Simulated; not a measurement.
# The (211) face of fcc Pb (16-atom slab): surface electronic structure, part 3 of 3

Aim: the bands that angle-resolved photoemission would see on the (211) face of fcc Pb (16-atom slab), and the vacuum level. Spin–orbit coupling is left out of the bands unless a step names it.

DFT, PBEsol, plane-wave PAW, default files, scalar-relativistic.

So far, work function, upper face (eV): step 3 (relaxation) 3.84.

## (4) Layer-resolved bands, DOS and potential (continued)

The planar mean, electrostatic potential oscillates, so the rows of the table below give means over windows of 1.02 Å about each position, cut where the curve ends. Its maxima inside the range that stand out by 2 % of the span (Å: eV): 8.2: -5.94, 9.2: -5.12, 10.1: -4.91, 11.1: -4.92, 12.1: -4.74, 13.1: -4.77, 14.1: -4.80, 15.0: -4.80, 16.0: -4.77, 17.1: -4.74, 18.1: -4.92, 19.1: -4.91, 20.0: -5.12, 21.0: -5.94. Its first 14 minima: 7.7: -6.54, 8.6: -6.61, 9.6: -6.08, 10.5: -6.24, 11.5: -6.07, 12.5: -6.05, 13.6: -6.07, 14.6: -6.07, 15.6: -6.07, 16.6: -6.05, 17.6: -6.07, 18.7: -6.24, 19.5: -6.08, 20.6: -6.61.

From the Fermi level. Table of planar mean, electrostatic potential by z; means over each step:

z (Å), planar mean, electrostatic potential (eV) and a bar from the least value:
```
     0.51       3.85 ##############################
     1.53       3.85 ##############################
     2.55       3.85 ##############################
     3.57       3.84 ##############################
     4.59       3.81 ##############################
     5.61       3.45 #############################
     6.63      -0.21 ##################
     7.65      -5.63 ##
     8.67      -6.00 #
     9.69      -5.52 ##
    10.71      -5.64 ##
    11.73      -5.43 ###
    12.75      -5.42 ###
    13.77      -5.43 ###
    14.79      -5.43 ###
    15.81      -5.43 ###
    16.83      -5.41 ###
    17.85      -5.53 ##
    18.87      -5.63 ##
    19.89      -5.67 ##
    20.91      -6.31 
    21.93      -3.90 #######
    22.95       1.99 #########################
    23.97       3.71 ##############################
    24.99       3.83 ##############################
    26.01       3.85 ##############################
    27.03       3.85 ##############################
    28.05       3.85 ##############################
```

Sums over each group's atoms; left-over states aren't shared out by site. Site centres, by row:

| group | element | shell | occupied states | centre of occupied part (eV) | centre up to the window's top (eV) |
| --- | --- | --- | --- | --- | --- |
| layer 1 | Pb | 6s | 1.832 | -7.69 | -7.103 |
| layer 1 | Pb | 6p | 2.129 | -2.6 | -0.1779 |
| layer 1 | Pb | 5d | 9.991 | -16.87 | -16.86 |
| layer 2 | Pb | 6s | 1.822 | -7.621 | -6.969 |
| layer 2 | Pb | 6p | 2.146 | -2.903 | -0.3353 |
| layer 2 | Pb | 5d | 9.99 | -16.84 | -16.83 |
| layer 3 | Pb | 6s | 1.834 | -7.615 | -7.017 |
| layer 3 | Pb | 6p | 2.122 | -2.993 | -0.462 |
| layer 3 | Pb | 5d | 9.991 | -16.9 | -16.88 |
| middle | Pb | 6s | 7.306 | -7.595 | -6.96 |
| middle | Pb | 6p | 8.549 | -3.362 | -0.7401 |
| middle | Pb | 5d | 39.96 | -16.92 | -16.91 |
| other layers | Pb | 6s | 16.43 | -7.55 | -6.927 |
| other layers | Pb | 6p | 19.32 | -3.233 | -0.6014 |
| other layers | Pb | 5d | 89.9 | -16.85 | -16.84 |

Recipe: projected DOS times atomic cross section and asymmetry factor (linear light, 10° from the polarisation), occupied states only, Fermi edge at 77 K, a Lorentzian width of 0.2 eV growing by 0.05 eV per eV of binding energy, and a resolution of 0.45 eV. Each atom is damped by exp[−depth/(λ cos θ)], θ = 30° from the normal, λ from the universal curve. Curves are cut 10 eV under the photon energy, above any shell that the free atom's threshold puts out of reach, or at the lower edge of the window: 11.2 eV at 21.2 eV, 19.1 eV at 60 eV, 19.1 eV at 1486.7 eV and 19.1 eV at 9251.7 eV. Matrix elements of the solid and inelastic losses aren't modelled, nor non-dipole terms, which matter above 3 keV.

Share of each shell in the spectrum's area (%), by photon energy:

| shell | 21.2 eV | 60 eV | 1486.7 eV | 9251.7 eV |
| --- | --- | --- | --- | --- |
| Pb 6s | 15.2 | 0.1 | 2.9 | 9.8 |
| Pb 6p | 84.8 | 0.6 | 1.8 | 5.1 |
| Pb 5d | 0.0 | 99.3 | 95.4 | 85.2 |

Cross sections used, in Mb an electron:

| shell | 21.2 eV | 60 eV | 1486.7 eV | 9251.7 eV |
| --- | --- | --- | --- | --- |
| Pb 6s | 0.31 | 0.020 | 4.9e-4 | 2.0e-5 |
| Pb 6p | 0.99 | 0.053 | 2.8e-4 | 9.6e-6 |
| Pb 5d | - | 2.6 | 0.0037 | 4.3e-5 |

Regions along c: top from 19.6 to 25.9 Å, middle from 12.3 to 16.9 Å.

States with weight above 0.08 nearest the zero at (½,0) of the zone, within the window kept, -8.0 to 3.9 eV (levels that the program groups as degenerate share a row):

| E (eV) | weight, total | weight, top | weight, middle |
| --- | --- | --- | --- |
| -2.09 | 2.00 | 0.60 | 0.51 |
| -1.40 | 2.00 | 0.42 | 0.59 |
| 0.14 | 2.00 | 0.36 | 0.73 |
| 0.45 | 2.00 | 0.29 | 0.62 |
| 0.86 | 2.00 | 0.39 | 0.65 |
| 1.03 | 2.00 | 0.59 | 0.26 |
| 1.56 | 2.00 | 0.31 | 0.56 |
| 1.93 | 2.00 | 0.34 | 0.41 |
| 2.05 | 2.00 | 0.28 | 1.00 |
| 2.10 | 2.00 | 0.47 | 0.62 |

States with weight above 0.08 nearest the zero at Γ of the zone, within the window kept, -8.0 to 3.9 eV (levels that the program groups as degenerate share a row):

| E (eV) | weight, total | weight, top | weight, middle |
| --- | --- | --- | --- |
| -1.52 | 1.00 | 0.09 | 0.37 |
| -1.48 | 1.00 | 0.08 | 0.41 |
| -1.34 | 1.00 | 0.21 | 0.18 |
| -1.22 | 1.00 | 0.16 | 0.19 |
| -1.13 | 1.00 | 0.20 | 0.33 |
| -0.96 | 1.00 | 0.24 | 0.30 |
| -0.44 | 1.00 | 0.29 | 0.23 |
| 0.38 | 1.00 | 0.25 | 0.26 |
| 0.51 | 1.00 | 0.27 | 0.24 |
| 1.04 | 1.00 | 0.25 | 0.24 |

States with weight above 0.08 nearest the zero at (0,½) of the zone, within the window kept, -8.0 to 3.9 eV (levels that the program groups as degenerate share a row):

| E (eV) | weight, total | weight, top | weight, middle |
| --- | --- | --- | --- |
| -2.09 | 1.00 | 0.17 | 0.36 |
| -1.89 | 1.00 | 0.25 | 0.21 |
| -0.97 | 1.00 | 0.25 | 0.17 |
| -0.78 | 1.00 | 0.26 | 0.26 |
| -0.66 | 1.00 | 0.23 | 0.22 |
| -0.58 | 1.00 | 0.18 | 0.26 |
| 0.62 | 1.00 | 0.24 | 0.26 |
| 0.76 | 1.00 | 0.21 | 0.28 |
| 0.85 | 1.00 | 0.27 | 0.27 |
| 1.16 | 1.00 | 0.25 | 0.21 |

States with weight above 0.08 nearest the zero at (½,½) of the zone, within the window kept, -8.0 to 3.9 eV (levels that the program groups as degenerate share a row):

| E (eV) | weight, total | weight, top | weight, middle |
| --- | --- | --- | --- |
| -1.73 | 2.00 | 0.34 | 0.25 |
| -1.56 | 2.00 | 0.40 | 0.44 |
| -1.48 | 2.00 | 0.46 | 0.71 |
| -0.88 | 2.00 | 0.39 | 0.65 |
| -0.26 | 2.00 | 0.35 | 0.40 |
| 0.37 | 2.00 | 0.28 | 1.05 |
| 0.55 | 2.00 | 0.44 | 0.33 |
| 1.10 | 2.00 | 0.39 | 0.48 |
| 1.22 | 2.00 | 0.45 | 0.54 |
| 1.50 | 2.00 | 0.51 | 0.40 |

The largest force component on a free atom is 0.028 eV/Å, so the atoms are at rest for these settings too. At the Fermi level the DOS is 7.48 states/eV a cell, and on the broadened curves Pb 6p holds 88 % of the total there.

## (5) What came out

```
work function : 3.85 eV
```

The Fermi level of the (211) face of fcc Pb (16-atom slab) lies 3.85 eV below the vacuum. Only the strongest levels a point were stored, too few to count surface states. At 21.2 eV the valence spectrum has its highest listed peaks within 10.8 eV at 0.7 eV (Pb 6p), 2.1 eV (Pb 6p) and 8.0 eV (Pb 6s). At 1486.7 eV the valence spectrum has its highest listed peaks within 13 eV at 0.7 eV (Pb 6p), 2.1 eV (Pb 6p) and 7.5 eV (Pb 6s), and the deeper Pb 5d line at 16.9 eV is higher still (without the spin–orbit splitting that a measurement shows). The shell named is the one with most of the intensity, cross sections included, not always the one with most states there. Semilocal functionals put filled localised shells such as Pb 5d too near the top of the filled states. Spin–orbit coupling is left out, which matters for the heavy atoms here.

Measured cost of the runs behind these results (PBEsol, Pb, cutoff 420 eV), all on 4 threads of Arm Neoverse V1, shared host:

| run | atoms | k-mesh | wall time |
| --- | --- | --- | --- |
| SCF | 1 | 8×8×8 | 0.4 s |
| relaxation of atoms | 16 | 12×12×1 | 6.9 min |
| SCF, states at listed k-points, fields at the nuclei and DOS | 16 | 14×14×1 | 5.3 min |

[Logs are printed without paths, hosts, clocks, repeated set-up lines and the standing remarks that a program may print on its own settings, such as how far it seeks lower states.]

[Hosts, paths, dates, database ids (printed as entryN), source tags and the programs' standing remarks are cut or masked in the printed files.]

[Maps of the electrostatic potential energy from the program leave out the sawtooth potential of an applied field or a dipole correction, so their vacuum need not be flat; work functions include it.]
